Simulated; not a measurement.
# Magnetic state of Eu in P-6m2, not its usual structure from several starts

A self-consistent run ends on one state, which hangs on the start. Several orders of Eu in P-6m2, not its usual structure are therefore started and their energies compared.

Method: LDA with U = 6 eV on Eu f; plane-wave spin-polarised DFT, collinear, default PAW files, self-consistent single point.

Report form: the programs' logs are mostly left out.

This is not the structure that Eu takes at ambient pressure and room temperature (bcc); it is a model or a phase of other conditions.

In doubt: couplings from runs with rigid moments are approximate, which bears on exchange couplings and what follows from them.

## 1. Set-up

The structure is hexagonal, space group P-6m2 (No. 187). Conventional cell: a = 3.983 Å, b = 3.983 Å, c = 12.766 Å, α = 90.00°, β = 90.00°, γ = 120.00°. Nearest to Eu lie 12 Eu at 3.93 to 3.98 Å. Nearest to Eu lie 12 Eu at 3.94 to 3.98 Å. Nearest to Eu lie 12 Eu at 3.93 to 3.98 Å.

## 2. Start 1: ferro ++++

A self-consistent run from these starting moments shows which magnetic state they lead to.

All moments start parallel, the simplest order.

Input file input.yaml:

```yaml
crystal:
  lattice:
    - [3.983096492, 0.0, 0.0]
    - [-1.991548246, 3.4494627478, 0.0]
    - [0.0, 0.0, 12.76623735]
  atoms:
    - { symbol: Eu, position: [0.0, 0.0, 0.74977236], spin: 7.0 }
    - { symbol: Eu, position: [0.33333333, 0.66666667, 0.0], spin: 7.0 }
    - { symbol: Eu, position: [0.0, 0.0, 0.25022764], spin: 7.0 }
    - { symbol: Eu, position: [0.66666667, 0.33333333, 0.5], spin: 7.0 }
magnetization:
  spin_polarized: true
kpoints:
  mp_grid: { grid: [12, 12, 4] }
hamiltonian:
  xc: lda
  hubbard:
    sites: [{ species: Eu, l: f, u_eff: 6.0 }]
    projectors: ortho-atomic
scf:
  occupations: { method: fermi_dirac, width: 0.1 }
  lower_state_search: "off"
checkpoint:
  write: ground.run
  compress: false
  write_wavefunctions: false
  write_every: 100000
```

Command:

```
dft run input.yaml --threads 4 --pin off --max-ram 8192MiB --backend cpu --events-out ev --progress --plain --runs-dir out
```

Run time: 91 s. Hardware: 4 threads of Arm Neoverse V2, shared host; peak memory 1.2 GiB.

Site moment by atom:

```csv
atom,site moment (μB)
Eu1,7.23
Eu2,7.22
Eu3,7.23
Eu4,7.22
```

The run ends ferromagnetic, with moments up to 7.23 μB.

## 3. Order 2, typed as antiferro +−+−

Opposed moments come next; the k mesh has the same density, so that energies compare.

input.yaml, the sections that differ from step 2:

```yaml
crystal:
  lattice:
    - [3.983096492, 0.0, 0.0]
    - [-1.991548246, 3.4494627478, 0.0]
    - [0.0, 0.0, 12.76623735]
  atoms:
    - { symbol: Eu, position: [0.0, 0.0, 0.74977236], spin: 7.0 }
    - { symbol: Eu, position: [0.33333333, 0.66666667, 0.0], spin: -7.0 }
    - { symbol: Eu, position: [0.0, 0.0, 0.25022764], spin: 7.0 }
    - { symbol: Eu, position: [0.66666667, 0.33333333, 0.5], spin: -7.0 }
# magnetization, kpoints, hamiltonian, scf, checkpoint: as in step 2
```

It took 76 s on 4 threads; peak memory 1.3 GiB.

Site moment by atom:

```csv
atom,site moment (μB)
Eu1,7.11
Eu2,-7.09
Eu3,7.11
Eu4,-7.09
```

The run ends antiferromagnetic, with moments up to 7.11 μB, 25.6 meV an atom above the first run in free energy.

## 4. Start 3: antiferro q=(0,1/2,1/2) +−+−+−−+

Wavevectors q are in fractions of the reciprocal vectors of the first cell as typed.

The cell is doubled to 8 atoms to hold this order.

input.yaml, the sections that differ from step 3:

```yaml
crystal:
  lattice:
    - [3.983096492, 0.0, 0.0]
    - [-3.983096492, 6.8989254956, 0.0]
    - [-1.991548246, 3.4494627478, 12.76623735]
  atoms:
    - { symbol: Eu, position: [0.0, 0.62511382, 0.74977236], spin: 7.0 }
    - { symbol: Eu, position: [0.0, 0.12511382, 0.74977236], spin: -7.0 }
    - { symbol: Eu, position: [0.33333333, 0.333333335, 0.0], spin: 7.0 }
    - { symbol: Eu, position: [0.33333333, 0.833333335, 0.0], spin: -7.0 }
    - { symbol: Eu, position: [0.0, 0.87488618, 0.25022764], spin: 7.0 }
    - { symbol: Eu, position: [0.0, 0.37488618, 0.25022764], spin: -7.0 }
    - { symbol: Eu, position: [0.66666667, 0.916666665, 0.5], spin: -7.0 }
    - { symbol: Eu, position: [0.66666667, 0.416666665, 0.5], spin: 7.0 }
kpoints:
  mp_grid: { grid: [11, 11, 11] }
# magnetization, hamiltonian, scf, checkpoint: as in step 3
```

Elapsed: 22 s, on 4 threads; peak memory 5.5 GiB.

The program refused the input before any cycle.

The program's message: “Error: memory limit exceeded: the `cold-start seed` phase needs 14.34 GiB against the run's memory maximum of 8.00 GiB; largest carriers: wavefunctions 8.68 GiB, hubbard atomic tables 5.09 GiB, unmode …”

The program's reason: memory limit exceeded: the `cold-start seed` phase needs 14.34 GiB against the run's memory maximum of 8.00 GiB.

## 5. Order 4, typed as antiferro q=(0,0,1/2) +−+−+−−+

This order needs a doubled cell of 8 atoms.

input.yaml, the sections that differ from step 4:

```yaml
crystal:
  lattice:
    - [3.983096492, 0.0, 0.0]
    - [-1.991548246, 3.4494627478, 0.0]
    - [0.0, 0.0, 25.5324747]
  atoms:
    - { symbol: Eu, position: [0.0, 0.0, 0.37488618], spin: 7.0 }
    - { symbol: Eu, position: [0.0, 0.0, 0.87488618], spin: -7.0 }
    - { symbol: Eu, position: [0.33333333, 0.66666667, 0.0], spin: 7.0 }
    - { symbol: Eu, position: [0.33333333, 0.66666667, 0.5], spin: -7.0 }
    - { symbol: Eu, position: [0.0, 0.0, 0.12511382], spin: 7.0 }
    - { symbol: Eu, position: [0.0, 0.0, 0.62511382], spin: -7.0 }
    - { symbol: Eu, position: [0.66666667, 0.33333333, 0.25], spin: -7.0 }
    - { symbol: Eu, position: [0.66666667, 0.33333333, 0.75], spin: 7.0 }
kpoints:
  mp_grid: { grid: [12, 12, 2] }
# magnetization, hamiltonian, scf, checkpoint: as in step 4
```

Run time: 73 s. Hardware: 4 threads; peak memory 2.7 GiB.

The run ends antiferromagnetic, with moments up to 7.18 μB, 15.3 meV an atom above the first run in free energy.

## 6. Start 5: antiferro q=(0,1/2,0) +−−++−+−

The cell is doubled to 8 atoms to hold this order.

This run holds the same structure in another cell (b 3.983 → 7.966 Å, c 25.532 → 12.766 Å).

input.yaml, the sections that differ from step 5:

```yaml
crystal:
  lattice:
    - [3.983096492, 0.0, 0.0]
    - [-3.983096492, 6.8989254956, 0.0]
    - [0.0, 0.0, 12.76623735]
  atoms:
    - { symbol: Eu, position: [0.0, 0.0, 0.74977236], spin: 7.0 }
    - { symbol: Eu, position: [0.0, 0.5, 0.74977236], spin: -7.0 }
    - { symbol: Eu, position: [0.33333333, 0.333333335, 0.0], spin: -7.0 }
    - { symbol: Eu, position: [0.33333333, 0.833333335, 0.0], spin: 7.0 }
    - { symbol: Eu, position: [0.0, 0.0, 0.25022764], spin: 7.0 }
    - { symbol: Eu, position: [0.0, 0.5, 0.25022764], spin: -7.0 }
    - { symbol: Eu, position: [0.66666667, 0.166666665, 0.5], spin: 7.0 }
    - { symbol: Eu, position: [0.66666667, 0.666666665, 0.5], spin: -7.0 }
kpoints:
  mp_grid: { grid: [12, 6, 4] }
# magnetization, hamiltonian, scf, checkpoint: as in step 5
```

It took 2.4 min on 4 threads; peak memory 4.5 GiB; 9.6 min of CPU time.

The run ends antiferromagnetic, with moments up to 7.11 μB, 23.3 meV an atom above the first run in free energy.

## 7. Ranking

Lowest of the starts tried; no proof of the ground state. Ranking, by row:

```csv
typed order,final state,order kept,energy over the lowest (meV an atom),energy (meV a magnetic atom),largest moment (μB),net moment (μB a cell),atoms
ferro ++++,ferromagnetic,yes,0,0,7.225,29.88,4
"antiferro q=(0,0,1/2) +-+-+--+",antiferromagnetic,yes,15.28,15.28,7.184,0,8
"antiferro q=(0,1/2,0) +--++-+-",antiferromagnetic,yes,23.31,23.31,7.111,0,8
antiferro +-+-,antiferromagnetic,yes,25.59,25.59,7.107,0.068,4
```

## 8. Check by the couplings

Couplings from a run on the lowest state (rigid moments), the nearest shells, then any above a tenth of the largest J:

```csv
pair,distance (Å),mean J (meV),range within the shell (meV)
Eu–Eu,3.93,4.73,0.078
Eu–Eu,3.98,4.26,0.16
Eu–Eu,5.60,-0.160,0
Eu–Eu,6.38,-0.561,0
Eu–Eu,6.39,-0.553,0
Eu–Eu,6.78,-0.262,0
Eu–Eu,6.87,-0.228,0
Eu–Eu,6.90,-0.249,0.053
```

With E = −Σ J e·e over ordered pairs, summed pair by pair out to 10.21 Å, the orders cost (meV a magnetic atom):

```csv
typed order,self-consistent,from the couplings
ferro ++++,0.0,0.0
"antiferro q=(0,0,1/2) +-+-+--+",15.3,33.4
"antiferro q=(0,1/2,0) +--++-+-",23.3,44.6
antiferro +-+-,25.6,47.8
```

## 9. Results

```yaml
lowest_state_found: ferromagnetic (typed ferro ++++)
largest_site_moment_in_that_state: 7.23 μB
net_moment_a_cell_in_that_state: 29.9 μB
next_state: antiferromagnetic, 15.3 meV a magnetic atom higher
```

Of the runs that finished, the ferromagnetic state from the start «ferro ++++» lies lowest, with moments up to 7.23 μB, 15 meV a magnetic atom below the next, an antiferromagnetic state. The moments on Eu change by no more than 2 % between the orders, so they keep their size. A coupling run on the lowest state with moments reads a negative rotation (-1.4 meV a cell at q = (0.00, 0.08, 0.25) of its cell, a point of a coarse mesh), so another order, collinear or not, may lie lower; for orders in the ranking the self-consistent energies outweigh this reading. The couplings rank the orders as the self-consistent runs do; the largest miss is 22.3 meV, on an order at 25.6 meV. Not in the ranking, since the run did not finish: «antiferro q=(0,1/2,1/2) +−+−+−−+».

To bear in mind: Only free energies at a smearing of 0.1 eV are compared; with states at the Fermi level the differences shift at zero width. Only 4 distinct collinear end states were compared; further patterns, canted and longer-period orders are not in the ranking. The cell is a computed entry of a database, at its computed volume; whether it is the phase that this substance takes at low temperature was not checked, so the results belong to this structure alone. The program's own search for lower states was off in the run that this rests on. The 4f shell is half filled, so it carries no orbital moment to first order.

[Logs and program files are shortened in this print: banners, set-up blocks, solver, clock and traceback lines can be left out without a mark of their own.]

[Logs are printed without paths, hosts, clocks, repeated set-up lines and the standing remarks that a program may print on its own settings, such as how far it seeks lower states.]

[Hosts, paths, dates, database ids (printed as entryN), source tags and the programs' standing remarks are cut or masked in the printed files.]

[Where a cell is said to come from a database of computed structures, the database is the Materials Project.]
